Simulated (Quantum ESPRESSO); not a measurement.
# Band extrema and thermoelectric coefficients of BaTe, part 3 of 5

Wanted: the gap, valleys, effective masses and constant-relaxation-time transport of BaTe.

Quantum ESPRESSO 7.5; DFT LDA, scalar-relativistic, plane waves, GBRV ultrasoft pseudopotentials.

So far, gap on the ground-state mesh (eV): step 2 (a first look on a coarse mesh) 0.709; step 3 (relaxation) 0.490. The relaxed cell has a = 4.124 Å (conventional setting).

## Step 4: Ground state

The self-consistent density of the unstrained cell, on which its band runs build.

scf.in

```
 &control
    calculation='scf',
    prefix='x',
    outdir='./tmp',
    pseudo_dir='./pseudo',
    tprnfor=.true.,
    tstress=.true.,
 /
 &system
    ibrav=0,
    nat=2,
    ntyp=2,
    ecutwfc=40.0,
    ecutrho=240.0,
    occupations='fixed',
    nbnd=10,
 /
 &electrons
    conv_thr=1.0d-12,
    mixing_beta=0.7,
    electron_maxstep=100,
 /
ATOMIC_SPECIES
 Ba    137.3270  Ba.upf
 Te    127.6000  Te.upf
CELL_PARAMETERS angstrom
     4.123972874    0.000000000    0.000000000
     0.000000000    4.123972874    0.000000000
     0.000000000    0.000000000    4.123972874
ATOMIC_POSITIONS crystal
 Ba     0.000000000   0.000000000   0.000000000
 Te     0.500000000   0.500000000   0.500000000
K_POINTS automatic
 6 6 6 0 0 0
```

The run is started by

```console
OMP_NUM_THREADS=1 mpirun -n 4 pw.x -nk 4 -in scf.in > scf.out
```

Log:

```text
[banner, memory and clock lines left out]
Program PWSCF v.7.5

     Message from routine setup:
     using ibrav=0 with symmetry is DISCOURAGED, use correct ibrav instead

     G-vector sticks info

     bravais-lattice index     =            0
     lattice parameter (alat)  =       7.7932  a.u.
     unit-cell volume          =     473.3082 (a.u.)^3
     number of atoms/cell      =            2
     number of atomic types    =            2
     number of electrons       =        16.00
     number of Kohn-Sham states=           10
     kinetic-energy cutoff     =      40.0000  Ry
     charge density cutoff     =     240.0000  Ry
     scf convergence threshold =      1.0E-12
     mixing beta               =       0.7000
     number of iterations used =            8  plain     mixing
     Exchange-correlation= SLA  PZ   NOGX NOGC
                           (   1   1   0   0   0   0   0)

     celldm(1)=   7.793179  celldm(2)=   0.000000  celldm(3)=   0.000000
     celldm(4)=   0.000000  celldm(5)=   0.000000  celldm(6)=   0.000000

     crystal axes: (cart. coord. in units of alat)
               a(1) = (   1.000000   0.000000   0.000000 )
               a(2) = (   0.000000   1.000000   0.000000 )
               a(3) = (   0.000000   0.000000   1.000000 )

     reciprocal axes: (cart. coord. in units 2 pi/alat)
               b(1) = (  1.000000  0.000000  0.000000 )
               b(2) = (  0.000000  1.000000  0.000000 )
               b(3) = (  0.000000  0.000000  1.000000 )

     PseudoPot. # 1 for Ba read from file:
     ./pseudo/Ba.upf
     Pseudo is Ultrasoft + core correction, Zval = 10.0
     Using radial grid of  907 points,  7 beta functions with:
                l(1) =   0
                l(2) =   0
                l(3) =   1
                l(4) =   1
                l(5) =   2
                l(6) =   2
                l(7) =   3
     Q(r) pseudized with  6 coefficients,  rinner =    1.700   1.700   1.700
                                                       1.700   1.700   1.700
                                                       1.700

     PseudoPot. # 2 for Te read from file:
     ./pseudo/Te.upf
     Pseudo is Ultrasoft + core correction, Zval =  6.0
     Using radial grid of  891 points,  5 beta functions with:
                l(1) =   0
                l(2) =   0
                l(3) =   1
                l(4) =   1
                l(5) =   2
     Q(r) pseudized with  6 coefficients,  rinner =    1.800   1.800   1.800
                                                       1.800   1.800

     atomic species   valence    mass     pseudopotential
     Ba               10.00   137.32700     Ba( 1.00)
     Te                6.00   127.60000     Te( 1.00)

     48 Sym. Ops., with inversion, found

   Cartesian axes

     site n.     atom                  positions (alat units)
         1        Ba     tau(   1) = (   0.0000000   0.0000000   0.0000000  )
         2        Te     tau(   2) = (   0.5000000   0.5000000   0.5000000  )

     number of k points=    20
                       cart. coord. in units 2pi/alat
        k(    1) = (   0.0000000   0.0000000   0.0000000), wk =   0.0092593
        k(    2) = (   0.0000000   0.0000000   0.1666667), wk =   0.0555556
        k(    3) = (   0.0000000   0.0000000   0.3333333), wk =   0.0555556
        k(    4) = (   0.0000000   0.0000000  -0.5000000), wk =   0.0277778
        k(    5) = (   0.0000000   0.1666667   0.1666667), wk =   0.1111111
        k(    6) = (   0.0000000   0.1666667   0.3333333), wk =   0.2222222
        k(    7) = (   0.0000000   0.1666667  -0.5000000), wk =   0.1111111
        k(    8) = (   0.0000000   0.3333333   0.3333333), wk =   0.1111111
        k(    9) = (   0.0000000   0.3333333  -0.5000000), wk =   0.1111111
        k(   10) = (   0.0000000  -0.5000000  -0.5000000), wk =   0.0277778
        k(   11) = (   0.1666667   0.1666667   0.1666667), wk =   0.0740741
        k(   12) = (   0.1666667   0.1666667   0.3333333), wk =   0.2222222
        k(   13) = (   0.1666667   0.1666667  -0.5000000), wk =   0.1111111
        k(   14) = (   0.1666667   0.3333333   0.3333333), wk =   0.2222222
        k(   15) = (   0.1666667   0.3333333  -0.5000000), wk =   0.2222222
        k(   16) = (   0.1666667  -0.5000000  -0.5000000), wk =   0.0555556
        k(   17) = (   0.3333333   0.3333333   0.3333333), wk =   0.0740741
        k(   18) = (   0.3333333   0.3333333  -0.5000000), wk =   0.1111111
        k(   19) = (   0.3333333  -0.5000000  -0.5000000), wk =   0.0555556
        k(   20) = (  -0.5000000  -0.5000000  -0.5000000), wk =   0.0092593

     Dense  grid:    29711 G-vectors     FFT dimensions: (  40,  40,  40)

     Smooth grid:    16279 G-vectors     FFT dimensions: (  32,  32,  32)

     Initial potential from superposition of free atoms

     starting charge      15.9871, renormalised to      16.0000

     negative rho (up, down):  9.757E-02 0.000E+00
     Starting wfcs are   17 randomized atomic wfcs

     per-process dynamical memory:    27.9 Mb

     Self-consistent Calculation

     iteration #  1     ecut=    40.00 Ry     beta= 0.70
     Davidson diagonalization with overlap
     ethr =  1.00E-02,  avg # of iterations =  2.1

     Threshold (ethr) on eigenvalues was too large:
     Diagonalizing with lowered threshold

     Davidson diagonalization with overlap
     ethr =  1.97E-04,  avg # of iterations =  2.5

     negative rho (up, down):  9.186E-02 0.000E+00

     total energy              =     -97.12858237 Ry
     estimated scf accuracy    <       0.02866443 Ry

     iteration #  2     ecut=    40.00 Ry     beta= 0.70
     Davidson diagonalization with overlap
     ethr =  1.79E-04,  avg # of iterations =  2.9

     negative rho (up, down):  9.048E-02 0.000E+00

     total energy              =     -97.13608585 Ry
     estimated scf accuracy    <       0.00724520 Ry

     iteration #  3     ecut=    40.00 Ry     beta= 0.70
     Davidson diagonalization with overlap
     ethr =  4.53E-05,  avg # of iterations =  2.0

     negative rho (up, down):  8.897E-02 0.000E+00

     total energy              =     -97.13742348 Ry
     estimated scf accuracy    <       0.00020585 Ry

     iteration #  4     ecut=    40.00 Ry     beta= 0.70
     Davidson diagonalization with overlap
     ethr =  1.29E-06,  avg # of iterations =  5.4

     negative rho (up, down):  8.897E-02 0.000E+00

     total energy              =     -97.13751310 Ry
     estimated scf accuracy    <       0.00024090 Ry

     iteration #  5     ecut=    40.00 Ry     beta= 0.70
     Davidson diagonalization with overlap
     ethr =  1.29E-06,  avg # of iterations =  2.3

     negative rho (up, down):  8.896E-02 0.000E+00

     total energy              =     -97.13753696 Ry
     estimated scf accuracy    <       0.00001334 Ry

     iteration #  6     ecut=    40.00 Ry     beta= 0.70
     Davidson diagonalization with overlap
     ethr =  8.34E-08,  avg # of iterations =  4.0

     negative rho (up, down):  8.896E-02 0.000E+00

     total energy              =     -97.13754490 Ry
     estimated scf accuracy    <       0.00000493 Ry

     iteration #  7     ecut=    40.00 Ry     beta= 0.70
     Davidson diagonalization with overlap
     ethr =  3.08E-08,  avg # of iterations =  2.0

     negative rho (up, down):  8.896E-02 0.000E+00

     total energy              =     -97.13754544 Ry
     estimated scf accuracy    <       0.00000033 Ry

     iteration #  8     ecut=    40.00 Ry     beta= 0.70
     Davidson diagonalization with overlap
     ethr =  2.09E-09,  avg # of iterations =  3.3

     negative rho (up, down):  8.896E-02 0.000E+00

     total energy              =     -97.13754551 Ry
     estimated scf accuracy    <       0.00000004 Ry

     iteration #  9     ecut=    40.00 Ry     beta= 0.70
     Davidson diagonalization with overlap
     ethr =  2.51E-10,  avg # of iterations =  3.1

     negative rho (up, down):  8.896E-02 0.000E+00

     total energy              =     -97.13754553 Ry
     estimated scf accuracy    <          7.3E-10 Ry

     iteration # 10     ecut=    40.00 Ry     beta= 0.70
     Davidson diagonalization with overlap
     ethr =  4.56E-12,  avg # of iterations =  4.6

     negative rho (up, down):  8.896E-02 0.000E+00

     total energy              =     -97.13754553 Ry
     estimated scf accuracy    <          5.6E-10 Ry

     iteration # 11     ecut=    40.00 Ry     beta= 0.70
     Davidson diagonalization with overlap
     ethr =  3.48E-12,  avg # of iterations =  1.6

     negative rho (up, down):  8.896E-02 0.000E+00

     total energy              =     -97.13754553 Ry
     estimated scf accuracy    <          1.8E-10 Ry

     iteration # 12     ecut=    40.00 Ry     beta= 0.70
     Davidson diagonalization with overlap
     ethr =  1.11E-12,  avg # of iterations =  2.2

     negative rho (up, down):  8.896E-02 0.000E+00

     total energy              =     -97.13754553 Ry
     estimated scf accuracy    <          2.0E-11 Ry

     iteration # 13     ecut=    40.00 Ry     beta= 0.70
     Davidson diagonalization with overlap
     ethr =  1.25E-13,  avg # of iterations =  3.1

     negative rho (up, down):  8.896E-02 0.000E+00

     total energy              =     -97.13754553 Ry
     estimated scf accuracy    <          1.6E-12 Ry

     iteration # 14     ecut=    40.00 Ry     beta= 0.70
     Davidson diagonalization with overlap
     ethr =  1.00E-13,  avg # of iterations =  1.0

     negative rho (up, down):  8.896E-02 0.000E+00

     total energy              =     -97.13754553 Ry
     estimated scf accuracy    <          1.5E-12 Ry

     iteration # 15     ecut=    40.00 Ry     beta= 0.70
     Davidson diagonalization with overlap
     ethr =  1.00E-13,  avg # of iterations =  1.0

     negative rho (up, down):  8.896E-02 0.000E+00

     End of self-consistent calculation

          k = 0.0000 0.0000 0.0000 (  2007 PWs)   bands (ev):

   -19.7948  -4.7581  -4.7581  -4.7581  -2.6439   7.7464   7.7464   7.7464
     8.5735   8.5735

          k = 0.0000 0.0000 0.1667 (  2016 PWs)   bands (ev):

   -19.7844  -5.0179  -4.7395  -4.7395  -2.3561   6.4144   7.5865   7.5865
     8.7478   9.5650

          k = 0.0000 0.0000 0.3333 (  2028 PWs)   bands (ev):

   -19.7635  -5.4298  -4.7018  -4.7018  -1.8428   4.9574   7.2766   7.2766
     9.1966  11.3707

          k = 0.0000 0.0000-0.5000 (  2040 PWs)   bands (ev):

   -19.7530  -5.6050  -4.6827  -4.6827  -1.5874   4.3667   7.1269   7.1269
     9.5212  13.4170

          k = 0.0000 0.1667 0.1667 (  2011 PWs)   bands (ev):

   -19.7742  -5.0508  -4.8902  -4.7221  -2.1675   6.1985   6.8432   7.5306
     9.2686  10.1725

          k = 0.0000 0.1667 0.3333 (  2024 PWs)   bands (ev):

   -19.7537  -5.3675  -4.8711  -4.6868  -1.8354   5.1652   6.7415   7.3889
     9.6204  11.5517

          k = 0.0000 0.1667-0.5000 (  2022 PWs)   bands (ev):

   -19.7434  -5.5269  -4.8373  -4.6689  -1.6788   4.7033   6.7199   7.3053
     9.7263  12.1834

          k = 0.0000 0.3333 0.3333 (  2011 PWs)   bands (ev):

   -19.7340  -5.2711  -5.1408  -4.6563  -1.8572   5.4739   6.1800   7.6314
     9.6932  11.1838

          k = 0.0000 0.3333-0.5000 (  2032 PWs)   bands (ev):

   -19.7240  -5.3554  -5.1252  -4.6410  -1.8848   5.4662   6.1633   7.7602
     9.4284  11.1239

          k = 0.0000-0.5000-0.5000 (  2048 PWs)   bands (ev):

   -19.7142  -5.2600  -5.2600  -4.6269  -2.0013   5.9613   5.9613   8.0830
     8.8904  10.7072

          k = 0.1667 0.1667 0.1667 (  2028 PWs)   bands (ev):

   -19.7642  -5.0584  -4.8685  -4.8685  -2.0413   6.3185   6.7152   6.7152
    10.0642  10.0642

          k = 0.1667 0.1667 0.3333 (  2020 PWs)   bands (ev):

   -19.7440  -5.3108  -4.8729  -4.8242  -1.8226   5.3827   6.4413   7.0254
    10.0330  11.1194

          k = 0.1667 0.1667-0.5000 (  2006 PWs)   bands (ev):

   -19.7339  -5.4583  -4.8351  -4.8016  -1.7229   4.9454   6.2999   7.2996
    10.0856  11.4789

          k = 0.1667 0.3333 0.3333 (  2016 PWs)   bands (ev):

   -19.7246  -5.2239  -5.1131  -4.8015  -1.8204   5.5587   5.9154   6.8655
    10.1739  11.3225

          k = 0.1667 0.3333-0.5000 (  2032 PWs)   bands (ev):

   -19.7148  -5.3101  -5.0988  -4.7795  -1.8303   5.4064   5.7886   7.0375
     9.8751  11.1593

          k = 0.1667-0.5000-0.5000 (  2028 PWs)   bands (ev):

   -19.7051  -5.2294  -5.2294  -4.7610  -1.8950   5.6286   5.6286   6.8259
     9.5747  11.4554

          k = 0.3333 0.3333 0.3333 (  2028 PWs)   bands (ev):

   -19.7057  -5.1417  -5.0564  -5.0564  -1.7504   5.4425   5.4425   6.0713
    10.8568  11.4718

          k = 0.3333 0.3333-0.5000 (  2028 PWs)   bands (ev):

   -19.6962  -5.2159  -5.0581  -5.0274  -1.7169   5.1969   5.2275   5.9231
    11.0005  11.5818

          k = 0.3333-0.5000-0.5000 (  2016 PWs)   bands (ev):

   -19.6868  -5.1669  -5.1669  -5.0145  -1.6579   5.0677   5.0677   5.3851
    11.3728  12.4035

          k =-0.5000-0.5000-0.5000 (  2008 PWs)   bands (ev):

   -19.6776  -5.1348  -5.1348  -5.1348  -1.5237   4.8219   4.8219   4.8219
    13.0269  13.0269

     highest occupied, lowest unoccupied level (ev):     8.0830    8.5735

!    total energy              =     -97.13754553 Ry
     estimated scf accuracy    <          9.8E-14 Ry

     The total energy is the sum of the following terms:
     one-electron contribution =       0.22438485 Ry
     hartree contribution      =       6.79014074 Ry
     xc contribution           =     -42.28967111 Ry
     ewald contribution        =     -61.86240000 Ry

     convergence has been achieved in  15 iterations

     negative rho (up, down):  8.896E-02 0.000E+00

     Forces acting on atoms (cartesian axes, Ry/au):

     atom    1 type  1   force =     0.00000000    0.00000000    0.00000000
     atom    2 type  2   force =     0.00000000    0.00000000    0.00000000

     Total force =     0.000000     Total SCF correction =     0.000000

     Computing stress (Cartesian axis) and pressure

     negative rho (up, down):  8.896E-02 0.000E+00
          total   stress  (Ry/bohr**3)                   (kbar)     P=       -0.19
  -0.00000129   0.00000000   0.00000000           -0.19        0.00        0.00
   0.00000000  -0.00000129   0.00000000            0.00       -0.19        0.00
   0.00000000   0.00000000  -0.00000129            0.00        0.00       -0.19

     XML data file, charge density, pseudopotentials, collected wavefunctions
```

Wall time 6.2 s (4 MPI ranks of Intel Xeon Platinum 8488C (Sapphire Rapids), shared host); peak memory 0.11 GiB; 24 s of CPU time.

At this level the gap is 0.49 eV on the k-mesh of the self-consistent run, which can miss the band edges.

(Continued in part 4 of 5.)

[Launcher and loader lines and one remark on files are left out of these logs.]

[Logs are printed without paths, hosts, clocks, repeated set-up lines and the standing remarks that a program may print on its own settings, such as how far it seeks lower states.]

[Hosts, paths, dates, database ids (printed as entryN), source tags and the programs' standing remarks are cut or masked in the printed files.]
